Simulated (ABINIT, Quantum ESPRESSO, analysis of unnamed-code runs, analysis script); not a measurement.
## Te_O in Li2O (Fm-3m): levels and formation energies (Quantum ESPRESSO)

Aim: transition levels and formation energies of Te_O in Li2O (Fm-3m), from a cell of 81 host atoms with 1 O taken out and 1 Te put in.

Program: Quantum ESPRESSO 7.5. Level of theory: Quantum ESPRESSO plane-wave DFT, PBEsol, GBRV 1.5 PBEsol potentials. Results are calculated unless marked as measured.

### Step 1. The structure

The cell holds 81 atoms: 54 Li, 26 O and 1 Te. Cell: a = 9.719 Å, b = 9.719 Å, c = 9.719 Å, α = 60.0°, β = 60.0°, γ = 60.0°. It derives from Li2O (space group Fm-3m). Nearest the centre at fractional (0.667, 0.333, 0.667): Te72 at 0.00 Å, Li31 at 1.98 Å, Li68 at 1.98 Å, Li44 at 1.98 Å, Li62 at 1.98 Å, Li58 at 1.98 Å, Li34 at 1.98 Å, Li40 at 1.98 Å.

Structure file:

```xyz
81
Lattice="0.0000 6.8726 6.8726 6.8726 0.0000 6.8726 6.8726 6.8726 0.0000" Properties=species:S:1:pos:R:3 pbc="T T T"
Li    3.4363    3.4363    3.4363
Li    1.1454    1.1454    1.1454
O     0.0000    0.0000    0.0000
Li    5.7272    5.7272    3.4363
Li    3.4363    3.4363    1.1454
O     2.2909    2.2909    0.0000
Li    8.0180    8.0180    3.4363
Li    5.7272    5.7272    1.1454
O     4.5817    4.5817    0.0000
Li    5.7272    3.4363    5.7272
Li    3.4363    1.1454    3.4363
O     2.2909    0.0000    2.2909
Li    8.0180    5.7272    5.7272
Li    5.7272    3.4363    3.4363
O     4.5817    2.2909    2.2909
Li   10.3089    8.0180    5.7272
Li    8.0180    5.7272    3.4363
O     6.8726    4.5817    2.2909
Li    8.0180    3.4363    8.0180
Li    5.7272    1.1454    5.7272
O     4.5817    0.0000    4.5817
Li   10.3089    5.7272    8.0180
Li    8.0180    3.4363    5.7272
O     6.8726    2.2909    4.5817
Li   12.5997    8.0180    8.0180
Li   10.3089    5.7272    5.7272
O     9.1634    4.5817    4.5817
Li    3.4363    5.7272    5.7272
Li    1.1454    3.4363    3.4363
O     0.0000    2.2909    2.2909
Li    5.7272    8.0180    5.7272
Li    3.4363    5.7272    3.4363
O     2.2909    4.5817    2.2909
Li    8.0180   10.3089    5.7272
Li    5.7272    8.0180    3.4363
O     4.5817    6.8726    2.2909
Li    5.7272    5.7272    8.0180
Li    3.4363    3.4363    5.7272
O     2.2909    2.2909    4.5817
Li    8.0180    8.0180    8.0180
Li    5.7272    5.7272    5.7272
O     4.5817    4.5817    4.5817
Li   10.3089   10.3089    8.0180
Li    8.0180    8.0180    5.7272
O     6.8726    6.8726    4.5817
Li    8.0180    5.7272   10.3089
Li    5.7272    3.4363    8.0180
O     4.5817    2.2909    6.8726
Li   10.3089    8.0180   10.3089
Li    8.0180    5.7272    8.0180
O     6.8726    4.5817    6.8726
Li   12.5997   10.3089   10.3089
Li   10.3089    8.0180    8.0180
O     9.1634    6.8726    6.8726
Li    3.4363    8.0180    8.0180
Li    1.1454    5.7272    5.7272
O     0.0000    4.5817    4.5817
Li    5.7272   10.3089    8.0180
Li    3.4363    8.0180    5.7272
O     2.2909    6.8726    4.5817
Li    8.0180   12.5997    8.0180
Li    5.7272   10.3089    5.7272
O     4.5817    9.1634    4.5817
Li    5.7272    8.0180   10.3089
Li    3.4363    5.7272    8.0180
O     2.2909    4.5817    6.8726
Li    8.0180   10.3089   10.3089
Li    5.7272    8.0180    8.0180
O     4.5817    6.8726    6.8726
Li   10.3089   12.5997   10.3089
Li    8.0180   10.3089    8.0180
Te    6.8726    9.1634    6.8726
Li    8.0180    8.0180   12.5997
Li    5.7272    5.7272   10.3089
O     4.5817    4.5817    9.1634
Li   10.3089   10.3089   12.5997
Li    8.0180    8.0180   10.3089
O     6.8726    6.8726    9.1634
Li   12.5997   12.5997   12.5997
Li   10.3089   10.3089   10.3089
O     9.1634    9.1634    9.1634
```

Known beforehand: the electronic dielectric constant, 2.94, and the static one, 7.43, from a response run on this crystal (DFPT, PBEsol, ph.x of Quantum ESPRESSO) at that run's own cell.

The cell's shortest repeat is 9.7 Å.

### Step 2. Quantum ESPRESSO: the charge states

Each charge needs its own total energy at its own relaxed structure. The first state starts from small random displacements of the atoms near the defect, and the others from the structure of a charge already relaxed. A uniform background keeps charged cells neutral.

Method: Quantum ESPRESSO plane-wave DFT, PBEsol, GBRV 1.5 PBEsol potentials. One state in full; the table below says how the others differ.

pw.in

```
&CONTROL
  calculation = 'relax'
  prefix = 'pwscf'
  outdir = './tmp'
  pseudo_dir = './pseudo'
  tprnfor = .true.
  disk_io = 'low'
  nstep = 70
  forc_conv_thr = 0.00078
  etot_conv_thr = 0.0001
/
&SYSTEM
  ibrav = 0
  nat = 81
  ntyp = 3
  ecutwfc = 40
  ecutrho = 324
  nbnd = 167
  occupations = 'fixed'
  nspin = 2
  starting_magnetization(1) = 0.1667
  starting_magnetization(2) = 0.0833
  starting_magnetization(3) = 0.0833
  tot_magnetization = 1
  tot_charge = -1
  nosym = .true.
/
&ELECTRONS
  conv_thr = 8d-08
  electron_maxstep = 100
  mixing_beta = 0.3
/
&IONS
  ion_dynamics = 'bfgs'
/
ATOMIC_SPECIES
Li     6.9400 li_pbesol_v1.4.uspp.F.UPF
O     15.9990 o_pbesol_v1.2.uspp.F.UPF
Te   127.6000 te_pbesol_v1.uspp.F.UPF
CELL_PARAMETERS angstrom
   0.0000000000    6.8725859232    6.8725859232
   6.8725859232    0.0000000000    6.8725859232
   6.8725859232    6.8725859232    0.0000000000
ATOMIC_POSITIONS crystal
Li     0.2491716054    0.2508713711    0.2490896672
Li     0.0838459849    0.0811053983    0.0845250181
[... 6 atom lines left out ...]
O      0.0095094961   -0.0093192838    0.6668541001
[... 21 atom lines left out ...]
Li     0.5681993280    0.2347468701    0.5672410151
[... 2 atom lines left out ...]
Li     0.5669263214    0.2356372295    0.9620216330
[... 5 atom lines left out ...]
Li     0.5671248569    0.6301418149    0.5678112158
[... 3 atom lines left out ...]
Li     0.3707505249    0.4321104595    0.7647977521
[... 12 atom lines left out ...]
O      0.6661236602   -0.0089805588    0.0096363339
Li     0.9629346565    0.2348468994    0.5678180042
[... 3 atom lines left out ...]
Li     0.7647910173    0.0380368592    0.7659599323
O      0.6665452611   -0.0094832552    0.6668850908
[... 4 atom lines left out ...]
Li     0.7657111029    0.4332752168    0.3697326049
[... 2 atom lines left out ...]
Li     0.7645794070    0.4323795050    0.7665310257
Te     0.6669323745    0.3341446981    0.6657787275
[... 8 atom lines left out ...]
O      0.6661867105    0.6766539667    0.6671918658
K_POINTS crystal
1
0.25 0.25 0.25 1.0
```

pp_potential.in

```
&INPUTPP
  prefix = 'pwscf'
  outdir = './tmp'
  filplot = 'potential.dat'
  plot_num = 11
/
&PLOT
  nfile = 1
  filepp(1) = 'potential.dat'
  iflag = 3
  output_format = 6
  fileout = 'potential.cube'
/
```

On the command line:

```
> OMP_NUM_THREADS=1 mpirun -n 4 pw.x -in pw.in > pw.out
> OMP_NUM_THREADS=1 mpirun -n 4 pp.x -in pp_potential.in > pp_potential.out
```

The log of the run:

```text
[shortened: banners, details of potentials and solvers, and blank lines are left out]
     Message from routine setup:
     the system is metallic, specify occupations
     one sub-group per band group will be used
     scalapack distributed-memory algorithm (size of sub-group:  2*  2 procs)
     bravais-lattice index     =            0
     lattice parameter (alat)  =      18.3668  a.u.
     unit-cell volume          =    4381.1400 (a.u.)^3
     number of atoms/cell      =           81
     number of atomic types    =            3
     number of electrons       =       325.00 (up: 163.00, down: 162.00)
     number of Kohn-Sham states=          167
     kinetic-energy cutoff     =      40.0000  Ry
     charge density cutoff     =     324.0000  Ry
     scf convergence threshold =      8.0E-08
     mixing beta               =       0.3000
     number of iterations used =            8  plain     mixing
     energy convergence thresh.=      1.0E-04
     force convergence thresh. =      7.8E-04
     Exchange-correlation= SLA  PW   PSX  PSC
                           (   1   4  10   8   0   0   0)
     nstep                     =           70
     crystal axes: (cart. coord. in units of alat)
               a(1) = (   0.000000   0.707107   0.707107 )
               a(2) = (   0.707107   0.000000   0.707107 )
               a(3) = (   0.707107   0.707107   0.000000 )
     PseudoPot. # 1 for Li read from file:
     li_pbesol_v1.4.uspp.F.UPF
     Pseudo is Ultrasoft, Zval =  3.0
     PseudoPot. # 2 for O  read from file:
     o_pbesol_v1.2.uspp.F.UPF
     Pseudo is Ultrasoft + core correction, Zval =  6.0
[...]
energy             old  =   -1646.4484198367 Ry
     energy             new  =   -1646.4484673753 Ry
     CASE: energy            _new < energy            _old
     new trust radius        =       0.0037672796 bohr
[...]
ATOMIC_POSITIONS (crystal)
Li               0.2490517492        0.2512393727        0.2492263127
[...]
Self-consistent Calculation
     iteration #  1     ecut=    40.00 Ry     beta= 0.30
     total energy              =   -1646.44850406 Ry
     estimated scf accuracy    <       0.00002101 Ry
     total magnetization       =     1.00 Bohr mag/cell
[...]
iteration #  9     ecut=    40.00 Ry     beta= 0.30
[...]
k = 0.1768 0.1768 0.1768 ( 18717 PWs)   bands (ev):
   -39.2522 -39.1962 -39.1765 -39.1759 -39.1433 -39.1384 -39.1380 -39.1330
[...]
k = 0.1768 0.1768 0.1768 ( 18717 PWs)   bands (ev):
   -39.2476 -39.1916 -39.1719 -39.1712 -39.1376 -39.1327 -39.1323 -39.1267
[...]
highest occupied, lowest unoccupied level (ev):     8.3906    8.5440
!    total energy              =   -1646.44850587 Ry
     estimated scf accuracy    <          3.5E-10 Ry
[...]
total magnetization       =     1.00 Bohr mag/cell
     absolute magnetization    =     1.15 Bohr mag/cell
     convergence has been achieved in   9 iterations
     Forces acting on atoms (cartesian axes, Ry/au):
     atom    1 type  1   force =     0.00011832   -0.00006198    0.00002762
[...]
Total force =     0.002791     Total SCF correction =     0.000025
[...]
bfgs converged in   7 scf cycles and   6 bfgs steps
[...]
End of BFGS Geometry Optimization
     Final energy             =   -1646.4485058662 Ry
[...]
ATOMIC_POSITIONS (crystal)
Li               0.2490517492        0.2512393727        0.2492263127
[...]
JOB DONE.
```

The job ended after 13 min (4 MPI ranks of Arm Neoverse V2, shared host; peak memory 1.9 GiB).

The runs, on 4 MPI ranks of Arm Neoverse V2, shared host:

| charge | moment held (μB) | k-points | occupations | outcome | force calls | largest force component (eV/Å) | time |
| --- | --- | --- | --- | --- | --- | --- | --- |
| 0 | no spin | one point at (¼, ¼, ¼) | fixed | converged | 13 | 0.019 | 11 min |
| −1 | 1 | one point at (¼, ¼, ¼) | fixed | converged | 7 | 0.015 | 13 min |
| +1 | 1 | one point at (¼, ¼, ¼) | fixed | not converged | - | - | 13 min |
| +1 | 1 | one point at (¼, ¼, ¼) | 0.01 eV wide | converged | 9 | 0.020 | 19 min |

### Step 3. Corrections and levels

A charged cell interacts with its periodic copies and the background. The energy of a point charge, screened by the host's static dielectric constant, removes the leading part. The potential at far atoms (Gaussian weight of 0.7 Å), less the host's and less the model's, gives a shift, which enters times the charge.

The host is the defect-free supercell at the same k-points; band edges come from the unit cell, dense mesh. Chemical potentials: Li (bcc), O (O2 molecule) and Te (trigonal tellurium), in the same program.

Quantum ESPRESSO, by state, in eV:

| charge | moment (μB) | energy over the host, electrons at the valence top | point-charge term | shift at far sites | its spread | correction |
| --- | --- | --- | --- | --- | --- | --- |
| 0 | 0 | 84.412 | 0.000 | 0.217 | 0.139 | 0.000 |
| −1 | 1 | 90.079 | 0.323 | 0.345 | 0.162 | -0.021 |
| +1 | 1 | 82.882 | 0.323 | 0.188 | 0.139 | 0.511 |

Potentials at atomic sites for charge −1, some of the atoms:

| atom | distance from the model charge, at the starting site (Å) | potential less the host's (eV) | point-charge model (eV) |
| --- | --- | --- | --- |
| Li62 | 2.350 | 0.741 | 0.213 |
| Li68 | 2.360 | 0.743 | 0.210 |
| O39 | 3.330 | 0.301 | 0.007 |
| O18 | 3.335 | 0.344 | 0.006 |
| Li35 | 3.840 | 0.153 | -0.052 |
| Li16 | 3.842 | 0.133 | -0.052 |
| Li55 | 3.844 | 0.145 | -0.052 |
| Li50 | 3.847 | 0.134 | -0.052 |
| Li43 | 3.848 | 0.151 | -0.052 |
| O3 | 4.607 | -0.095 | -0.110 |
| Li74 | 4.987 | 0.362 | -0.090 |
| Li17 | 4.989 | 0.386 | -0.090 |
| Li4 | 4.991 | 0.392 | -0.090 |
| O42 | 5.608 | 0.268 | -0.109 |
| Li32 | 5.940 | 0.389 | -0.113 |
| Li19 | 5.956 | -0.050 | -0.134 |

Levels between the charges obtained, the lowest state of each, in eV from the valence top:

| level | corrected | uncorrected |
| --- | --- | --- |
| (+1/0) | 1.019 | 1.530 |
| (0/−1) | 5.646 | 5.667 |

Limit set by the element alone; other compounds of these elements are not counted. Chemical potentials from the elements' reference states: Li 0.00 eV, O -5.64 eV, Te 0.00 eV. Formation energy by charge state (Li-rich; gap 4.89 eV):

| charge | at valence top (eV) | at conduction bottom (eV) | correction included (eV) |
| --- | --- | --- | --- |
| +1 | 0.97 | 5.86 | 0.51 |
| 0 | 1.99 | 1.99 | 0.00 |
| −1 | 7.63 | 2.74 | -0.02 |

Fermi level (eV), lowest formation energy (eV) and a bar from the least value:
```
     0.00       0.97 
     0.44       1.41 #############
     0.89       1.86 ##########################
     1.33       1.99 ##############################
     1.78       1.99 ##############################
     2.22       1.99 ##############################
     2.67       1.99 ##############################
     3.11       1.99 ##############################
     3.56       1.99 ##############################
     4.00       1.99 ##############################
     4.45       1.99 ##############################
     4.89       1.99 ##############################
```

Limit set by the element alone; other compounds of these elements are not counted. Chemical potentials from the elements' reference states: O 0.00 eV, Li -2.82 eV, Te 0.00 eV. Formation energy by charge state (O-rich; gap 4.89 eV):

| charge | at valence top (eV) | at conduction bottom (eV) | correction included (eV) |
| --- | --- | --- | --- |
| +1 | 6.61 | 11.50 | 0.51 |
| 0 | 7.63 | 7.63 | 0.00 |
| −1 | 13.27 | 8.38 | -0.02 |

(Fermi level (eV), lowest formation energy (eV)): (0.00, 6.61), (0.44, 7.05), (0.89, 7.50), (1.33, 7.63), (1.78, 7.63), (2.22, 7.63), (2.67, 7.63), (3.11, 7.63), (3.56, 7.63), (4.00, 7.63), (4.45, 7.63), (4.89, 7.63)

### Step 4. Summary of results

* gap of the host: 4.89 eV
* level (plus 1/0): 1.02 eV above the valence top
* formation energy at charge plus 1, Fermi level at the valence top, the exchanged atoms from their elements: 6.61 eV
* formation energy at charge 0, Fermi level at the valence top, the exchanged atoms from their elements: 7.63 eV

**Reading.** With Quantum ESPRESSO, Te_O has (+1/0) at 1.02 eV above the valence top, in a gap of 4.89 eV (charges −1 to +1 were run). The largest correction, 0.511 eV at charge +1, is 0.323 eV from the point charge and 0.188 eV from the shift. Of the steps between neighbouring charges, (0/−1) (5.65 eV) lies outside the gap. Where such a step puts a carrier into a host band, it costs more at these k-points than at the band edge (no band-filling term is applied), and its value means little; where the carrier stays bound, the too small gap or a large relaxation puts the step outside. At charge −1 the highest filled level, taken at these k-points, reaches the height of the host's conduction bottom or passes it, so a bound state there is at best a resonance with the band. The potential shift scatters over the far sites; times the charge that is up to 0.16 eV, a measure of how far the corrections hold. The foreign element is taken from its own standard phase; compounds that it forms with the host's elements would lower its chemical potential, for oxides and fluorides by several eV, and raise these energies as much. The elemental reference is the O2 molecule, taken at 0 K, with no correction of the binding and no zero-point energy. Limits: one k-point off the zone centre stands for the whole zone; PBEsol makes the gap too small and tends to spread out bound carriers; spin–orbit coupling, which can matter with heavy atoms, is left out.

[Logs are printed without paths, hosts, clocks, repeated set-up lines and the standing remarks that a program may print on its own settings, such as how far it seeks lower states.]

[Hosts, paths, dates, database ids (printed as entryN), source tags and the programs' standing remarks are cut or masked in the printed files.]

[Where a table of states has a column of steps, it counts the stored structures, which are thinned; the runs took as many ionic steps or more.]

[For some hosts the program warned that the k-mesh of the response run may be too coarse for force constants and the static dielectric constant; such warnings are not shown here.]
